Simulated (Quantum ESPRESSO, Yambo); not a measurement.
A series of runs on Si3N4 (Fd-3m).

Symmetry: Fd-3m, No. 227, cubic system. The conventional cell has a = 7.787 Å, b = 7.787 Å, c = 7.787 Å, α = 90.00°, β = 90.00°, γ = 90.00°. Nearest to Si lie 6 N at 1.89 Å. Nearest to Si lie 4 N at 1.79 Å. N has 4 Si at 1.79 to 1.89 Å nearest. Farther neighbours and most contacts between anions are not listed.

```
Si N
1.0
     0.00000    3.89372    3.89372
     3.89372    0.00000    3.89372
     3.89372    3.89372    0.00000
Si N
6 8
Direct
  0.12500 0.12500 0.62500
  0.12500 0.62500 0.12500
  0.62500 0.12500 0.12500
  0.12500 0.12500 0.12500
  0.75000 0.75000 0.75000
  0.50000 0.50000 0.50000
  0.36756 0.36756 0.36756
  0.35269 0.88244 0.88244
  0.88244 0.88244 0.35269
  0.88244 0.35269 0.88244
  0.36756 0.36756 0.89731
  0.36756 0.89731 0.36756
  0.88244 0.88244 0.88244
  0.89731 0.36756 0.36756
```

The cell and positions are those that the Materials Project relaxed with its own functionals (PBE, PBE+U or r2SCAN), kept fixed. This is not the form that Si3N4 usually takes at ambient conditions.

G0W0 on PBE (4×4×4 mesh, Godby-Needs plasmon pole) with the bands raised and the other setting held. Program: Yambo 5.3.0.

```csv
run,1000 / bands,G0W0 gap (eV)
"524 bands, screening to 122.5 eV",1.908,4.449
"384 bands, screening to 122.5 eV",2.604,4.422
"260 bands, screening to 122.5 eV",3.846,4.389
"156 bands, screening to 122.5 eV",6.41,4.354
"60 bands, screening to 122.5 eV",16.67,4.763
```

**Question.** Fit the values against 1000 / bands by a straight line and predict the withheld run, 93 bands, screening to 122.5 eV (1000 / bands = 10.75). How good is the prediction?

Least squares: the means are x = 6.287 and y = 4.475 eV; Σ(x − x̄)(y − ȳ) = 3.492 and Σ(x − x̄)² = 146.4, so the slope is 0.02385.

G0W0: 4.325 +0.0238 x eV, with an r.m.s. residual of 0.071 eV. It predicts 4.582 eV; the run gave 4.406 eV, a miss of −0.176 eV, 43 % of the range of the series. The form is too simple for this series: the cheapest rung is not yet where the law holds.

With all rows in place the slope between neighbours lies between -0.0393 and +0.06029, so the series is no line and its intercept is not to be trusted.

Bands and cutoff are coupled, so one setting never gives the basis limit.

Limits: not at the basis limit.

Wall times in the study that this comes from, which may hold more runs than are used here (PBE, Si3N4, 14 atoms, k-mesh 4×4×4, cutoff 72 Ry), on shared hosts:

| program | run | bands | hardware | wall time |
| --- | --- | --- | --- | --- |
| Quantum ESPRESSO's pw.x | SCF | – | 8 MPI ranks of Arm Neoverse V2 | 11 s |
| Quantum ESPRESSO's pw.x | states at fixed density | 524 | 8 MPI ranks of Arm Neoverse V2 | 94 s |

Each time is that of one step. Some steps read the files of earlier runs, which need not all be listed here.

[Paths, hosts, dates, memory and timing lines, banners, echoed tables and standing remarks are left out of the program output.]

[Logs are printed without paths, hosts, clocks, repeated set-up lines and the standing remarks that a program may print on its own settings, such as how far it seeks lower states.]

[Runs of the session that timed out or met a known fault of the program may be left out.]

[Hosts, paths, dates, database ids (printed as entryN), source tags and the programs' standing remarks are cut or masked in the printed files.]

[This study's Quantum ESPRESSO runs used version 7.5.]
